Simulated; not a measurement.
**Charge state 0 of S_O in Al2O3 (R-3c)**

How does the lattice of Al2O3 (R-3c) respond to S_O at charge 0, and which states lie at the filling edge? The model is a cell of 80 host atoms with 1 O taken out and 1 S put in.

Program: an electronic-structure code. Level of theory: plane-wave PAW DFT, PBEsol; relaxation and single points of a defect supercell. Results are calculated unless marked as measured.

## 1. The structure

The cell holds 80 atoms: 32 Al, 47 O and 1 S. Its edges and angles: a = 10.278 Å, b = 10.278 Å, c = 10.278 Å, α = 55.3°, β = 55.3°, γ = 55.3°. It derives from Al2O3 (space group R-3c). Nearest the centre at fractional (0.625, 0.278, 0.472): S49 at 0.00 Å, Al2 at 1.86 Å, Al41 at 1.86 Å, Al53 at 1.97 Å, Al54 at 1.97 Å, O16 at 2.53 Å, O80 at 2.53 Å, O58 at 2.62 Å.

Coordinates:

```xyz
80
Lattice="4.7733 2.7559 8.6752 -4.7733 2.7559 8.6752 0.0000 -5.5117 8.6752" Properties=species:S:1:pos:R:3 pbc="T T T"
Al    0.0000    0.0000    8.4317
Al    0.0000    0.0000   11.0876
Al    0.0000    0.0000    1.9253
Al    0.0000    0.0000    4.5811
O     0.9268   -1.3779    5.4220
O     1.6567    0.1137    7.5908
O    -1.6567   -0.1137    5.4220
O     0.7299    1.4916    5.4220
O    -0.7299   -1.4916    7.5908
O    -0.9268    1.3779    7.5908
Al    0.0000   -2.7559   12.7694
Al    0.0000   -2.7559   15.4252
Al    0.0000   -2.7559    6.2629
Al    0.0000   -2.7559    8.9188
O     0.9268   -4.1338    9.7597
O     1.6567   -2.6422   11.9285
O    -1.6567   -2.8696    9.7597
O     0.7299   -1.2642    9.7597
O    -0.7299   -4.2475   11.9285
O    -0.9268   -1.3779   11.9285
Al   -2.3867    1.3779   12.7694
Al   -2.3867    1.3779   15.4252
Al   -2.3867    1.3779    6.2629
Al   -2.3867    1.3779    8.9188
O    -1.4598    0.0000    9.7597
O    -0.7299    1.4916   11.9285
O    -4.0434    1.2642    9.7597
O    -1.6567    2.8696    9.7597
O    -3.1166   -0.1137   11.9285
O    -3.3135    2.7559   11.9285
Al   -2.3867   -1.3779   17.1070
Al   -2.3867   -1.3779   19.7628
Al   -2.3867   -1.3779   10.6005
Al   -2.3867   -1.3779   13.2564
O    -1.4598   -2.7559   14.0973
O    -0.7299   -1.2642   16.2661
O    -4.0434   -1.4916   14.0973
O    -1.6567    0.1137   14.0973
O    -3.1166   -2.8696   16.2661
O    -3.3135    0.0000   16.2661
Al    2.3867    1.3779   12.7694
Al    2.3867    1.3779   15.4252
Al    2.3867    1.3779    6.2629
Al    2.3867    1.3779    8.9188
O     3.3135    0.0000    9.7597
O     4.0434    1.4916   11.9285
O     0.7299    1.2642    9.7597
O     3.1166    2.8696    9.7597
S     1.6567   -0.1137   11.9285
O     1.4598    2.7559   11.9285
Al    2.3867   -1.3779   17.1070
Al    2.3867   -1.3779   19.7628
Al    2.3867   -1.3779   10.6005
Al    2.3867   -1.3779   13.2564
O     3.3135   -2.7559   14.0973
O     4.0434   -1.2642   16.2661
O     0.7299   -1.4916   14.0973
O     3.1166    0.1137   14.0973
O     1.6567   -2.8696   16.2661
O     1.4598    0.0000   16.2661
Al    0.0000    2.7559   17.1070
Al    0.0000    2.7559   19.7628
Al    0.0000    2.7559   10.6005
Al    0.0000    2.7559   13.2564
O     0.9268    1.3779   14.0973
O     1.6567    2.8696   16.2661
O    -1.6567    2.6422   14.0973
O     0.7299    4.2475   14.0973
O    -0.7299    1.2642   16.2661
O    -0.9268    4.1338   16.2661
Al    0.0000    0.0000   21.4446
Al    0.0000    0.0000   24.1004
Al    0.0000    0.0000   14.9382
Al    0.0000    0.0000   17.5940
O     0.9268   -1.3779   18.4349
O     1.6567    0.1137   20.6037
O    -1.6567   -0.1137   18.4349
O     0.7299    1.4916   18.4349
O    -0.7299   -1.4916   20.6037
O    -0.9268    1.3779   20.6037
```

Screening for the image-charge correction: ε∞ = (3.29, 3.29, 3.26), ε0 = (9.66, 9.66, 11.75), from a response run on this crystal (DFPT, PBEsol) at that run's own cell.

The cell's shortest repeat is 9.5 Å.

## 2. Relaxing the atoms, PBEsol

Each atom starts 0.05 Å or so off its site in a random direction: a symmetric start keeps its symmetry, and would miss off-centre moves and Jahn–Teller distortions. Forces are taken at one point at (¼, ¼, ¼).

q0.relax/input.yaml

```yaml
crystal:
  lattice:
    - [2.38665266, 1.37793456, 4.33762254]
    - [-2.38665266, 1.37793456, 4.33762254]
    - [0.0, -2.75586912, 4.33762254]
  atoms:
    - { symbol: Al, position: [0.6479532, 0.6479532, 0.6479532] }
    - { symbol: Al, position: [0.8520468, 0.8520468, 0.8520468] }
    - { symbol: Al, position: [0.1479532, 0.1479532, 0.1479532] }
    - { symbol: Al, position: [0.3520468, 0.3520468, 0.3520468] }
    - { symbol: O, position: [0.44416831, 0.05583169, 0.75] }
    - { symbol: O, position: [0.94416831, 0.25, 0.55583169] }
    - { symbol: O, position: [0.05583169, 0.75, 0.44416831] }
    - { symbol: O, position: [0.75, 0.44416831, 0.05583169] }
    - { symbol: O, position: [0.25, 0.55583169, 0.94416831] }
    - { symbol: O, position: [0.55583169, 0.94416831, 0.25] }
  supercell: [2, 2, 2]
  defects: [{ substitution: { at: 48, symbol: S } }]
basis:
  ecutwfc: 420
  xc_grid: 2
hamiltonian:
  xc: pbesol
  pseudopotentials: { kind: paw, paw: { folder: soft_1 }, xc_functional: pbe }
kpoints:
  mp_grid: { grid: [1, 1, 1], shift: [0.25, 0.25, 0.25] }
scf:
  occupations: { method: fixed }
  max_iter: 80
output:
  forces: true
  charged_corrections: { epsilon: [3.29, 3.29, 3.26], static_epsilon: [9.66, 9.66, 11.75] }
relax:
  f_tol: 0.02
  max_steps: 80
  random_displacement: { amplitude: 0.05, seed: 423 }
checkpoint:
  write: "../q0.relax.run"
  compress: false
  write_wavefunctions: true
  write_every: 100000
```

Started as:

```sh
dft run input.yaml --threads 4 --pin off --max-ram 7536MiB --backend cpu --events-out ev --progress --plain --runs-dir out
```

Numbers of over 12 decimals in the logs are rounded to 6 here.

The log of the run:

```text
[... repeated set-up lines and file paths are left out, and long positions are rounded to six places ...]
Engine: dft, aarch64-unknown-linux-gnu
Pseudopotentials: kind: paw
Pseudopotential: Al, paw, valence charge 3, recommended cutoff 420 eV (normal), soft_1/Al.paw
Pseudopotential: O, paw, valence charge 6, recommended cutoff 420 eV (normal), soft_1/O.paw
Pseudopotential: S, paw, valence charge 6, recommended cutoff 420 eV (normal), soft_1/S.paw
Functional definition: PBEsol
  exchange = pbesol_x
  correlation = pbesol_c
Crystal: 80 atoms, lattice volume = 684.717 Å³
Basis set: ecut = 420 eV, 13355 PW (Γ), exchange–correlation on 144×144×144 points (8 copies of the dense FFT grid, shifted against one another)
Bands: 272, of which v1, the nominal top of the filled ones, is band 192 counted from 1 (191 counted from 0)
Symmetry: 1 space group operations
k-points: 1
Non-local potential: Al, projectors of the file, l = 0: 2, l = 1: 2, l = 2: 1
Non-local potential: O, projectors of the file, l = 0: 2, l = 1: 2, l = 2: 1
Non-local potential: S, projectors of the file, l = 0: 2, l = 1: 2, l = 2: 1
PAW form: soft (Blöchl's): semilocal exchange-correlation on the pseudo side does not see the compensation charge
PAW frozen core: Al, regenerated for the run's functional, and the local potential with it (the file was generated under x = pbe(κ = 0.804, μ = 0.219515), c = pbe(β = 0.066725))
PAW frozen core: O, regenerated for the run's functional, and the local potential with it (the file was generated under x = pbe(κ = 0.804, μ = 0.219515), c = pbe(β = 0.066725))
PAW frozen core: S, regenerated for the run's functional, and the local potential with it (the file was generated under x = pbe(κ = 0.804, μ = 0.219515), c = pbe(β = 0.066725))
PAW one-centre angular grid: Al, 110 points (default); XC on 64 Gauss nodes
PAW one-centre angular grid: O, 110 points (default); XC on 64 Gauss nodes
PAW one-centre angular grid: S, 110 points (default); XC on 64 Gauss nodes
Initial density: superposition of atomic densities (chi_scale 0.1, normalization cell, long waves kept (reshape's long-wave potential 0.32 eV rms))
Initial wavefunctions: pseudopotential atomic-orbital guess
Functional: x = pbesol(κ = 0.804, μ = 0.123457), c = pbesol(β = 0.046)
SCF iter   1: F=—  HF=-44172.204723 eV  |F-HF|=—  |Δ(HF+E_count)|=         —  Δρ=1.16e-1  dr2=9.01e1  ethr=3.10e-3  ⟨swp⟩=6.0  Hψ=850  notcnv=0  defer=77
preconditioner: auto → Resta (q_TF=auto, 2.478 Å⁻¹)  ε∞=3.3  [insulator: Δε(μ)=6.864 eV  Ē_g=18.153 eV  n_scr=174 (ndim 8)  ℏωp=27.8 eV  f_vac=0.000  ε∞_Penn≈3.3]
SCF iter   2: F=—  HF=-44147.751980 eV  |F-HF|=—  |Δ(HF+E_count)|=    2.45e1  Δρ=4.19e-2  dr2=7.52e0  ethr=3.10e-3  ⟨swp⟩=3.0  Hψ=483  notcnv=0  defer=76
SCF iter   3: F=—  HF=-44145.911448 eV  |F-HF|=—  |Δ(HF+E_count)|=    1.84e0  Δρ=1.98e-2  dr2=1.77e0  ethr=1.96e-3  ⟨swp⟩=3.0  Hψ=354  notcnv=0  defer=76
SCF iter   4: F=—  HF=-44145.565577 eV  |F-HF|=—  |Δ(HF+E_count)|=   3.46e-1  Δρ=2.25e-3  dr2=2.11e-2  ethr=4.62e-4  ⟨swp⟩=3.0  Hψ=430  notcnv=0  defer=78
SCF iter   5: F=—  HF=-44145.573544 eV  |F-HF|=—  |Δ(HF+E_count)|=   7.97e-3  Δρ=1.31e-3  dr2=8.13e-3  ethr=5.49e-6  ⟨swp⟩=3.0  Hψ=391  notcnv=0  defer=78
SCF iter   6: F=—  HF=-44145.572553 eV  |F-HF|=—  |Δ(HF+E_count)|=   9.91e-4  Δρ=2.78e-4  dr2=4.12e-4  ethr=2.12e-6  ⟨swp⟩=2.0  Hψ=428  notcnv=0  defer=78
SCF iter   7: F=—  HF=-44145.572819 eV  |F-HF|=—  |Δ(HF+E_count)|=   2.65e-4  Δρ=6.90e-5  dr2=2.93e-5  ethr=1.07e-7  ⟨swp⟩=2.0  Hψ=342  notcnv=0  defer=78
SCF iter   8: F=—  HF=-44145.572829 eV  |F-HF|=—  |Δ(HF+E_count)|=   1.04e-5  Δρ=4.74e-5  dr2=1.06e-5  ethr=2.60e-9  ⟨swp⟩=5.0  Hψ=829  notcnv=0
SCF iter   9: F=-44145.572827 eV  HF=-44145.572827 eV  |F-HF|=2.93e-8  |Δ(HF+E_count)|=   2.14e-6  Δρ=6.79e-6  dr2=2.10e-7  ethr=2.60e-9  ⟨swp⟩=4.0  Hψ=687  notcnv=0
SCF 1 converged in 9 iterations: F = -44145.572827 eV  dr2 = 2.10e-7
  greatest PAW one-centre occupation: 0.886 electrons in one spin orbital (limit 2), on the S atom at site 48 (counted from 0), in its partial waves of l = 0
relax step   1: F+E_penalty+E_count = -44145.57282682 eV  Δ(F+E_penalty+E_count) = +0.000e0 eV  max|allowed force component| = 8.037e0 eV/Å  Δτ_max = 0.0000 Å  (9 SCF iters, dr2 threshold 1.00e-5 eV, accepted)
[... the SCF cycles and remarks between the steps are left out from here to the last step ...]
relax step   2: F+E_penalty+E_count = -44149.66264697 eV  Δ(F+E_penalty+E_count) = -4.090e0 eV  max|allowed force component| = 2.126e0 eV/Å  Δτ_max = 0.1957 Å  (6 SCF iters, dr2 threshold 1.00e-4 eV, accepted)
relax step   3: F+E_penalty+E_count = -44150.80166470 eV  Δ(F+E_penalty+E_count) = -1.139e0 eV  max|allowed force component| = 7.256e-1 eV/Å  Δτ_max = 0.1290 Å  (6 SCF iters, dr2 threshold 1.00e-4 eV, accepted)
relax step   4: F+E_penalty+E_count = -44150.84265964 eV  Δ(F+E_penalty+E_count) = -4.099e-2 eV  max|allowed force component| = 6.619e-2 eV/Å  Δτ_max = 0.0373 Å  (5 SCF iters, dr2 threshold 3.69e-5 eV, accepted)
SCF iter   1: F=—  HF=-44150.844082 eV  |F-HF|=—  |Δ(HF+E_count)|=         —  Δρ=3.00e-4  dr2=9.93e-4  ethr=3.18e-6  ⟨swp⟩=5.0  Hψ=492  notcnv=0  defer=78
SCF iter   2: F=—  HF=-44150.843821 eV  |F-HF|=—  |Δ(HF+E_count)|=   2.60e-4  Δρ=1.50e-4  dr2=2.44e-4  ethr=2.59e-7  ⟨swp⟩=2.0  Hψ=394  notcnv=0  defer=78
SCF iter   3: F=—  HF=-44150.843729 eV  |F-HF|=—  |Δ(HF+E_count)|=   9.28e-5  Δρ=5.15e-5  dr2=1.51e-5  ethr=6.36e-8  ⟨swp⟩=2.0  Hψ=340  notcnv=0  defer=78
SCF iter   4: F=—  HF=-44150.844202 eV  |F-HF|=—  |Δ(HF+E_count)|=   4.74e-4  Δρ=1.73e-5  dr2=1.62e-6  ethr=3.93e-9  ⟨swp⟩=2.0  Hψ=369  notcnv=0  defer=78
SCF iter   5: F=-44150.844202 eV  HF=-44150.844202 eV  |F-HF|=4.25e-8  |Δ(HF+E_count)|=   3.81e-7  Δρ=3.83e-6  dr2=8.89e-8  ethr=2.60e-11  ⟨swp⟩=3.0  Hψ=971  notcnv=0
SCF 5 converged in 5 iterations: F = -44150.844202 eV  dr2 = 8.89e-8
relax step   5: F+E_penalty+E_count = -44150.84420205 eV  Δ(F+E_penalty+E_count) = -1.542e-3 eV  max|allowed force component| = 7.006e-3 eV/Å  Δτ_max = 0.0035 Å  (5 SCF iters, accepted)
NSCF: frozen V_eff on 1 k-points
the band table was solved once a step of the walk had ended and its energy, with any forces and stress, was formed, with the checks that follow a solve (1411 applications of the Hamiltonian). They found nothing against the state; [...]
SCF converged after 5 iterations
Free energy (F): -44150.844202 eV
Harris-Foulkes:  -44150.844202 eV  (|F-HF|=4.25e-8)
Internal energy: -44150.844202 eV  (E = F + TS)
E sigma→0 (E₀):  -44150.844202 eV
Fermi energy:    8.816728 eV
--- Per-component energies (eV) ---
  E_band       = 524.601600
  E_kinetic    = 9054.196812
  E_local      = -15452.895634  (includes V_loc(G=0)·N_el)
  E_nonlocal   = 2815.214397
  E_hartree    = 5860.326309
  E_xc         = -4705.682311
  E_vxc        = -5416.864518  (∫ρ·V_xc dr)
  E_paw        = -22617.710824  (= ΣΔE_a)
  E_vpaw       = -2195.747325  (= ΣTr[D̂ρ^β])
  E_aug_tail   = 0.037283  (compensation charges beyond the density's cutoff)
  E_ewald      = -19106.663165
  E_core_change = 2.332931  (= ΣΔE_core)
  E_smearing   = -0.000000  (= −TS)
  E_closure    = -0.000000  (closes the sum)
  Σ components = -44150.844202   (vs F -44150.844202, Δ=0.00e0)
--- Forces (eV/Å), atoms counted from 1 ---
  atom   1  Al     0.00010626     0.00096596    -0.00362650
  atom   2  Al    -0.00217834     0.00068770    -0.00258257
  [... 13 atoms left out ...]
  atom  16  O      0.00001194     0.00113947     0.00272585
  [... 1 atom left out ...]
  atom  18  O     -0.00054035    -0.00021844     0.00007458
  [... 22 atoms left out ...]
  atom  41  Al     0.00051567     0.00371797     0.00213969
  [... 3 atoms left out ...]
  atom  45  O     -0.00351190    -0.00137574     0.00358116
  [... 3 atoms left out ...]
  atom  49  S     -0.00178812     0.00614622    -0.00044947
  [... 3 atoms left out ...]
  atom  53  Al     0.00115615    -0.00226505    -0.00700534
  atom  54  Al     0.00158213    -0.00186604     0.00440447
  [... 3 atoms left out ...]
  atom  58  O     -0.00088773     0.00049207    -0.00123942
  [... 21 atoms left out ...]
  atom  80  O     -0.00059918     0.00090715    -0.00086845
  max |Σ_I F_I| component: 1.82e-5 eV/Å
--- Band table (eV) ---
  k-point 0: bands = ["-11.4378", "-10.9231", "-10.5380", "-10.4827", [... 264 left out ...] "20.5847", "20.6547", "20.7194", "20.7514"]
--- Relaxed structure (5 steps of the walk, 5 accepted, 0 SCFs on fresh bases) ---
  F+E_penalty+E_count = -44150.84420205 eV   max|allowed force component| = 7.006e-3 eV/Å
  atoms:
    - { symbol: Al, position: [0.321681, 0.321032, 0.323526] }
    - { symbol: Al, position: [0.393821, 0.450771, 0.419767] }
    [... 13 atoms left out ...]
    - { symbol: O, position: [0.468766, 0.120580, 0.784284] }
    [... 1 atom left out ...]
    - { symbol: O, position: [0.366040, 0.222496, 0.528828] }
    [... 22 atoms left out ...]
    - { symbol: Al, position: [0.854508, 0.331000, 0.300038] }
    [... 3 atoms left out ...]
    - { symbol: O, position: [0.719728, 0.023184, 0.377552] }
    [... 3 atoms left out ...]
    - { symbol: S, position: [0.624152, 0.291153, 0.459666] }
    [... 3 atoms left out ...]
    - { symbol: Al, position: [0.564412, 0.065428, 0.581217] }
    - { symbol: Al, position: [0.683935, 0.169585, 0.685369] }
    [... 3 atoms left out ...]
    - { symbol: O, position: [0.882310, 0.221948, 0.528294] }
    [... 21 atoms left out ...]
    - { symbol: O, position: [0.779545, 0.966507, 0.630216] }
```

The job ended after 51 s (4 threads of Arm Neoverse V1, shared host; peak memory 1.4 GiB; 3.2 min of CPU time).

Step by step:

```
step  energy less that of the first step (eV)  largest force component (eV/Å)
   1                                   0.0000                          8.0368
   2                                  -4.0898                          2.1265
   3                                  -5.2288                          0.7256
   4                                  -5.2698                          0.0662
   5                                  -5.2714                          0.0070
```

The atoms that moved most (Å, from the sites as typed, ahead of the random displacement, the mean shift of all atoms taken out):

```
atom      dx      dy      dz  length
 Al2  -0.266   0.018  -0.119   0.292
Al41   0.118   0.239   0.119   0.292
Al54   0.074  -0.044   0.094   0.127
Al53   0.001  -0.086  -0.094   0.127
 S49  -0.062   0.107   0.000   0.123
 O25  -0.093  -0.036  -0.049   0.111
  O7   0.077   0.062   0.049   0.111
 O47  -0.071   0.017  -0.065   0.098
```

The largest force component ends at 0.0070 eV/Å, within the tolerance of 0.02 eV/Å. The energy fell by 5.27 eV, counted from the randomly displaced start.

Neighbours of S49 at the end:

```
atom  distance (Å)
 Al2         2.094
Al41         2.094
Al53         2.184
Al54         2.184
 O16         2.689
 O80         2.689
 O18         2.730
 O58         2.730
 O65         2.744
 O47         2.744
```

(Part 1 of 2 ends here.)

[Logs are printed without paths, hosts, clocks, repeated set-up lines and the standing remarks that a program may print on its own settings, such as how far it seeks lower states.]

[Hosts, paths, dates, database ids (printed as entryN), source tags and the programs' standing remarks are cut or masked in the printed files.]

[A defect's name tells the site on which it was built; relaxed atoms can leave that site.]

[For some hosts the program warned that the k-mesh of the response run may be too coarse for force constants and the static dielectric constant; such warnings are not shown here.]
